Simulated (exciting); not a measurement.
Two BSE runs for the Be K edge of BeF2, space group P3_121. Run A: exciting, all-electron LAPW+lo, LDA, exchange and screened direct term (singlet BSE), 3×3×3 shifted k points, 34 conduction bands, |G+q| up to 3 bohr⁻¹, full RPA screening with nempty = 64, Lorentzian half width 0.45 eV. Run B has a fault in its input.

Energy from the Kohn–Sham onset, core level to the lowest empty state found on the meshes used; one zero for both, scaled to A's maximum:

```csv
E (eV),A,B
-6.5,0.01,0.17
-6.0,0.01,0.36
-5.5,0.02,0.99
-5.0,0.02,1.55
-4.5,0.03,0.67
-4.0,0.03,0.26
-3.5,0.05,0.13
-3.0,0.07,0.08
-2.5,0.13,0.06
-2.0,0.29,0.06
-1.5,0.79,0.08
-1.0,0.88,0.08
-0.5,0.55,0.08
0.0,0.39,0.07
0.5,0.31,0.05
1.0,0.24,0.05
1.5,0.17,0.05
2.0,0.14,0.06
2.5,0.13,0.05
3.0,0.11,0.06
3.5,0.11,0.06
4.0,0.11,0.05
4.5,0.10,0.05
5.0,0.09,0.05
5.5,0.08,0.06
6.0,0.08,0.06
6.5,0.08,0.06
7.0,0.09,0.06
7.5,0.10,0.05
8.0,0.11,0.04
8.5,0.09,0.03
9.0,0.07,0.03
9.5,0.06,0.03
10.0,0.04,0.03
10.5,0.04,0.04
11.0,0.04,0.04
11.5,0.06,0.04
12.0,0.06,0.03
12.5,0.06,0.03
13.0,0.05,0.03
13.5,0.04,0.02
14.0,0.04,0.02
14.5,0.04,0.02
15.0,0.04,0.02
15.5,0.03,0.02
16.0,0.03,0.02
16.5,0.03,0.02
17.0,0.03,0.02
17.5,0.03,0.02
18.0,0.03,0.02
```

**Question.** What most likely went wrong in run B?

Far too few empty states in the screening (empty states in the screening from 64 to 3). Against run A the r.m.s. difference is 154 %. Moving the earlier curve by -4.0 eV leaves 49 %. The highest maximum lies at -5.1 eV (1.58), against -1.2 eV (1.00). The first bright state moves from -1.38 to -5.29 eV. Too few states underscreen, so the attraction is too strong. Other settings could leave a like mark; this is the change that was made.

What the underlying runs cost (exciting, LDA, LAPW, BeF2, 9 atoms), all on 4 MPI ranks of Intel Xeon at 2.50GHz (Skylake/Cascade Lake), shared host:

| run | k-mesh | empty bands | wall time |
| --- | --- | --- | --- |
| SCF | 4×4×3 | – | 3.5 min |
| core-level BSE | 3×3×3 | 34 | 24 min |
| core-level BSE, from stored matrix elements (altered settings) | 3×3×3 | 34 | 8.7 min |

Each time is that of one step. Some steps read the files of earlier runs, which need not all be listed here.

[Banner, clock and machine lines of the logs are left out without a mark of their own.]

[Logs are printed without paths, hosts, clocks, repeated set-up lines and the standing remarks that a program may print on its own settings, such as how far it seeks lower states.]

[Hosts, paths, dates, database ids (printed as entryN), source tags and the programs' standing remarks are cut or masked in the printed files.]
